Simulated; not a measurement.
# K2MoO4 (C2/m): O_i (6-fold void), q = −2, part 2 of 2

Aim: the structure, spin and electronic states of O_i (6-fold void) in K2MoO4 (C2/m) with charge −2. The model is a cell of 56 host atoms with 1 O put in.

Plane-wave PAW DFT, PBEsol; relaxation and single points of a defect supercell at fixed charge in a uniform background.

So far: Set-up; Relaxing the atoms, PBEsol.

## Step 2: Relaxing the atoms, PBEsol (continued)

Level of this step: plane-wave PAW DFT, PBEsol; relaxation of all atoms of a defect supercell at fixed charge in a uniform background.

Step by step:

```csv
step,energy less that of the first step (eV),largest force component (eV/Å)
1,0.0000,5.2534
2,-2.2056,1.2513
3,-2.7492,0.8853
4,-3.0198,0.6888
5,-3.1557,0.2671
6,-3.1888,0.2155
7,-3.1846,0.1640
8,-3.2005,0.0805
9,-3.1965,0.1424
10,-3.2058,0.0724
11,-3.2098,0.0999
12,-3.2182,0.0917
13,-3.2274,0.1677
14,-3.2262,0.4490
15,-3.2373,0.0784
16,-3.2419,0.0833
17,-3.2436,0.0484
18,-3.2441,0.0172
19,-3.2441,0.0172
```

Relaxation steps 7, 9, 14 were tried and not accepted.

The atoms that moved most (Å, from the sites as typed, ahead of the random displacement, the mean shift of all atoms taken out):

```csv
atom,dx,dy,dz,length
O57,0.360,0.019,-0.623,0.719
O54,0.254,0.214,-0.228,0.403
O42,-0.259,0.167,-0.174,0.354
O48,0.077,-0.292,0.050,0.306
K12,-0.077,0.199,0.098,0.235
O33,-0.003,0.011,0.208,0.208
Mo22,-0.089,-0.062,0.157,0.191
K14,0.095,-0.078,-0.124,0.175
```

The largest force component ends at 0.0172 eV/Å, within the tolerance of 0.02 eV/Å. The energy fell by 3.24 eV, counted from the randomly displaced start.

Neighbours of O57 at the end:

```csv
atom,distance (Å)
Mo22,1.965
O54,2.160
O42,2.582
K2,2.693
Mo20,2.726
K14,2.780
O52,2.851
O48,2.864
O32,2.901
K12,2.905
```

## Step 3: Single point on the relaxed structure

Defect states can disperse in a cell of this size, so the energy is taken again at a 2×2×2 shifted mesh, on the relaxed structure. This run also reports how far each state near the gap is spread, and the spin density at the nuclei.

The sampling is now a 2×2×2 shifted mesh.

qm2_M2.point/input.yaml reads:

```yaml
crystal:
  checkpoint: "../qm2_M2.relax.run"
  host: checkpoint
total_charge: -2
basis:
  ecutwfc: 420
  xc_grid: 2
hamiltonian:
  xc: pbesol
kpoints:
  mp_grid: { grid: [2, 2, 2], shift: [0.5, 0.5, 0.5] }
magnetization:
  spin_polarized: true
  initial_magnetization: 2
  spin_locking: { lock_magnetization: hard }
scf:
  occupations: { method: fermi_dirac, width: 0.01 }
  max_iter: 100
output:
  forces: true
  eigenvalues: true
  charged_corrections:
    epsilon: [2.71, 2.75, 2.72]
    static_epsilon: [[6.43, 0.0, -0.24], [0.0, 13.84, 0.0], [-0.24, 0.0, 5.46]]
    defect_position: [0.076431, 0.512282, 0.748963]
  eigenstates: { localisation: true }
  populations: true
  efg: {}
checkpoint:
  read: "../qm2_M2.relax.run"
  write: "../qm2_M2.point.run"
  compress: false
  write_wavefunctions: false
  write_every: 100000
```

Launch:

```console
$ dft run input.yaml --threads 4 --pin off --max-ram 14131MiB --backend cpu --events-out ev --progress --plain --runs-dir out
```

Numbers of over 12 decimals in the logs are rounded to 6 here.

Output:

```text
[...]
crystal.checkpoint: the structure is that of <dir>, a `relax` run, at its step 19: its result, under pbesol at a charge of -2 e; 57 atoms read, 0 with a starting moment; crystal.structure_sha256 for this input is
Mo: output.efg is read without spin–orbit coupling, which moves field gradients at and beside such atoms by some per cent and up to a factor of two; PAW files take it under magnetization.noncollinear and magnetization.spin_orbit
[...]
Crystal: 57 atoms, lattice volume = 1005.578 Å³
Basis set: ecut = 420 eV, 19613 PW (Γ), exchange–correlation on 144×160×192 points (8 copies of the dense FFT grid, shifted against one another)
Bands: 286, of which v1, the nominal top of the filled ones, is band 228 counted from 1 (227 counted from 0)
Symmetry: 1 space group operations
[...]
k-points: 4 of 8 (time reversal used)
[...]
Starting moments: Σ|m| = 2 μB on 57 of 57 sites; this step starts from the density that it was given
[...]
SCF iter  14: F=-81964.862769 eV  HF=-81964.862769 eV  |F-HF|=1.22e-8  |Δ(HF+E_count)|=   1.32e-9  Δρ=8.39e-7 (↑8.39e-7 ↓2.44e-7)  dr2=1.72e-8  dr2_m=1.66e-9  M=2.000 μB ∫|m|=2.165 μB  ethr=9.49e-12  ⟨swp⟩=2.0  Hψ=4144  notcnv=0
SCF 1 converged in 14 iterations: F = -81964.862769 eV  dr2 = 1.72e-8
[...]
SCF converged after 14 iterations
Stability checked in part: among states of this total moment the steps that led to this state did not find it unstable. No probe was made; neither looks for a lower state of another moment (fixed_total_moment; see scf.lower_state_search)
Magnetization: 2.0000 μB (229.0000 up, 227.0000 down)
Absolute magnetization: 2.1741 μB (∫|ρ↑−ρ↓|, with the PAW one-centre terms)
[...]
Per-site moments (μB) at R_I (Å): [(0.000905843, 1.113946), (0.000205935, 1.111014), (0.00125152, 1.102414), [... 54 left out ...]
Free energy (F): -81964.862769 eV
[...]
Internal energy: -81964.861616 eV  (E = F + TS)
E sigma→0 (E₀):  -81964.862192 eV
Entropy (-TS):   -0.001153 eV (-0.020 meV/atom)
Fermi energy:    6.981047 (↑ 8.009618, ↓ 5.224794) eV
[...]
--- Forces (eV/Å), atoms counted from 1 ---
  atom   1  K     -0.00561206    -0.00312620    -0.00241325
  atom   2  K      0.00293378     0.00123350     0.00147224
  [... 11 atoms left out ...]
  atom  14  K     -0.00177323    -0.00105421    -0.00151122
  [... 5 atoms left out ...]
  atom  20  Mo     0.00349699     0.02077871    -0.00602662
  [... 1 atom left out ...]
  atom  22  Mo     0.02560747    -0.01608011    -0.01651459
  [... 15 atoms left out ...]
  atom  38  O      0.00670124    -0.01094898    -0.00011256
  [... 3 atoms left out ...]
  atom  42  O     -0.00297850     0.00562374     0.01384284
  [... 5 atoms left out ...]
  atom  48  O      0.00109524    -0.00948345     0.00844969
  [... 3 atoms left out ...]
  atom  52  O     -0.00024496    -0.00135271     0.00770635
  [... 1 atom left out ...]
  atom  54  O     -0.00943768     0.00981793    -0.01480115
  [... 2 atoms left out ...]
  atom  57  O     -0.00951574    -0.01625228     0.01452139
  max |Σ_I F_I| component: 3.99e-5 eV/Å
--- PAW observables at the nuclei: V_zz in 10²¹ V/m², potentials from the cell's mean, atoms counted from 1 ---
  [... 2 lines on atoms farther from the defect left out ...]
  atom   2  K  V_zz =    -2.132798   η = 0.8696   by run symmetry: allowed
            electrostatic potential = -2065.351557 V   contact ρ = 34665.414777 e/Å³   contact ρ_s (e/Å³): all electrons +0.019680, valence +0.019117
  [... 22 lines on atoms farther from the defect left out ...]
  atom  14  K  V_zz =    +2.244264   η = 0.5738   by run symmetry: allowed
[...]
atom  20  Mo V_zz =    +9.319181   η = 0.6204   by run symmetry: allowed
[...]
atom  22  Mo V_zz =   +13.341793   η = 0.3736   by run symmetry: allowed
[...]
atom  38  O  V_zz =    +1.499922   η = 0.4422   by run symmetry: allowed
[...]
atom  42  O  V_zz =    -3.097736   η = 0.2347   by run symmetry: allowed
[...]
atom  48  O  V_zz =    +1.575807   η = 0.8804   by run symmetry: allowed
[...]
atom  52  O  V_zz =    +1.451386   η = 0.7611   by run symmetry: allowed
[...]
atom  54  O  V_zz =    +7.586007   η = 0.6635   by run symmetry: allowed
[...]
atom  57  O  V_zz =   +10.849346   η = 0.4555   by run symmetry: allowed
[...]
--- Charged-cell corrections in eV (Makov–Payne, q = -2.000 e, ε = [2.710, 2.750, 2.720] of the electrons, [[6.430, 0.000, -0.240], [0.000, 13.840, 0.000], [-0.240, 0.000, 5.460]] with the ions) ---
[...]
F Makov-Payne    = n/a  (the rows are of the electrons' constant alone; dft place-levels tells what screens the charge)
[...]
--- Band table (eV; the first three rows and the last of 8) ---
[...]
[... further k-points left out ...]
--- Löwdin populations: 57 sites ---
  site symbol       q [e]    m [muB]
     0      K      8.1983     0.0028
     1      K      8.2053     0.0013
  [... 11 atoms left out ...]
    13      K      8.2021     0.0035
  [... 5 atoms left out ...]
    19     Mo     12.4913     0.0630
  [... 1 atom left out ...]
    21     Mo     12.4633    -0.0280
  [... 15 atoms left out ...]
    37      O      6.7211     0.0088
  [... 3 atoms left out ...]
    41      O      6.7575     0.0149
  [... 5 atoms left out ...]
    47      O      6.7470     0.0030
  [... 3 atoms left out ...]
    51      O      6.7434     0.0238
  [... 1 atom left out ...]
    53      O      6.7053     0.4661
  [... 2 atoms left out ...]
    56      O      6.6809     0.5524
  spilling = 0.006172 (of n_electrons = 456.000000)
```

Run time: 3 min. Hardware: 4 threads of Arm Neoverse V2, shared host; peak memory 5.6 GiB; 11 min of CPU time.

Under PBEsol at a 2×2×2 shifted mesh the largest force component on this structure is 0.04 eV/Å.

States next to the filling edge at the first k-point, on the run's own zero (eigenstates.tsv). The participation number counts the atoms that a state is spread over, of 57; bands count from 0.

```csv
spin,band,energy (eV),occupation,participation,largest share on,share
down,221,3.519,1.00,13.8,O38,0.18
down,222,3.617,1.00,5.5,O42,0.35
down,223,3.715,1.00,7.5,O54,0.23
down,224,3.849,1.00,6.0,O54,0.28
down,225,4.102,1.00,4.9,O57,0.35
down,226,4.466,1.00,3.7,O57,0.44
down,227,5.999,0.00,2.6,O57,0.47
down,228,8.080,0.00,21.3,Mo23,0.09
down,229,8.163,0.00,17.6,Mo23,0.14
down,230,8.192,0.00,20.3,Mo21,0.12
down,231,8.208,0.00,16.0,Mo23,0.17
up,223,3.586,1.00,11.0,O42,0.18
up,224,3.634,1.00,5.9,O33,0.29
up,225,3.861,1.00,4.8,O57,0.36
up,226,4.182,1.00,4.8,O57,0.37
up,227,4.632,1.00,3.4,O57,0.38
up,228,7.941,1.00,20.4,Mo18,0.10
up,229,8.074,0.00,14.3,Mo21,0.16
up,230,8.091,0.00,13.5,Mo22,0.20
up,231,8.111,0.00,13.7,Mo17,0.16
up,232,8.138,0.00,18.8,Mo17,0.11
up,233,8.155,0.00,17.9,Mo22,0.11
```

Under PBEsol at the first k-point of a 2×2×2 shifted mesh, the highest filled state is spin up, spread over 20 of 57 atoms, and the lowest empty one, 1.94 eV below it, is spin down, spread over 3 of 57 atoms.

Valence electrons by atom (Löwdin), nearest atoms first, with the excess over far atoms of the same element, which can also hold differences between inequivalent host sites (the log counts sites from 0):

```csv
atom,distance from the centre (Å),electrons,excess
O57,0.72,6.681,-0.050
K14,2.19,8.202,0.001
O38,2.34,6.721,-0.010
Mo20,2.34,12.491,-0.010
Mo22,2.50,12.463,-0.038
O52,2.51,6.743,0.012
K2,2.64,8.205,0.004
O42,2.67,6.757,0.026
```

The largest moments in the atoms' spheres: O57 0.47, O54 0.39, Mo18 0.08, Mo24 0.07, Mo21 0.06, Mo19 0.06 μB.

Contact couplings A = (2/3) μ0 ge μB gN μN ρs / (2S h), for each element's most abundant magnetic isotope:

```csv
atom,isotope,distance from the centre (Å),contact spin density (e/Å³),A (MHz)
O54,17O,2.74,0.409,-18.4
O57,17O,0.72,0.389,-17.5
Mo22,95Mo,2.50,-0.434,9.4
Mo24,95Mo,6.67,-0.248,5.4
Mo18,95Mo,6.19,-0.243,5.3
Mo21,95Mo,5.64,-0.212,4.6
Mo19,95Mo,6.25,-0.156,3.4
Mo20,95Mo,2.34,-0.153,3.3
Mo17,95Mo,4.27,-0.143,3.1
O52,17O,2.51,0.0540,-2.4
```

## Step 4: Results

| Property | Result |
| --- | --- |
| charge | −2 |
| total moment | 2.00 μB, locked in the input |
| energy over the lowest state of this charge, uncorrected | 2.44 eV |
| energy gained in the first finished relaxation of this state as set up | 3.24 eV, from the start as set up |
| largest displacement from the places given at the start | 0.72 Å |
| neighbours of O57 | Mo 1.96, O 2.16, O 2.58, K 2.69, Mo 2.73, K 2.78 Å |
| highest filled state at the first k-point | spin up, spread over 20 of 57 atoms |
| lowest empty state at the first k-point | 1.94 eV below it, spin down, spread over 3 of 57 atoms |
| largest moment in an atom's sphere | 0.47 μB on O57 |
| largest contact hyperfine coupling | -18.4 MHz (17O, O54) |

**Reading.** At charge −2 the cell relaxes by 3.24 eV from its start (a figure that depends in part on that start) in its first finished relaxation; after the last one (PBEsol) atoms stand up to 0.72 Å from the places given at the start; at the first k-point the highest filled state is spread over 20 of 57 atoms and the lowest empty one lies 1.94 eV below it. Another run of this charge, with another spin or start, lies 2.44 eV lower under PBEsol at a 2×2×2 shifted mesh, so this is not the ground state. The energy fell by 3.244 eV from the randomly displaced start; against the sites as typed, O57 ends farthest off, by 0.72 Å, once the mean shift is taken out. O57 ends 0.72 Å from where it was put, so the defect's name tells the start alone. Keep in mind: PBEsol makes the gap too small and tends to spread out bound carriers.

[Logs are printed without paths, hosts, clocks, repeated set-up lines and the standing remarks that a program may print on its own settings, such as how far it seeks lower states.]

[Hosts, paths, dates, database ids (printed as entryN), source tags and the programs' standing remarks are cut or masked in the printed files.]

[A defect's name tells the site on which it was built; relaxed atoms can leave that site.]

[For some hosts the program warned that the k-mesh of the response run may be too coarse for force constants and the static dielectric constant; such warnings are not shown here.]
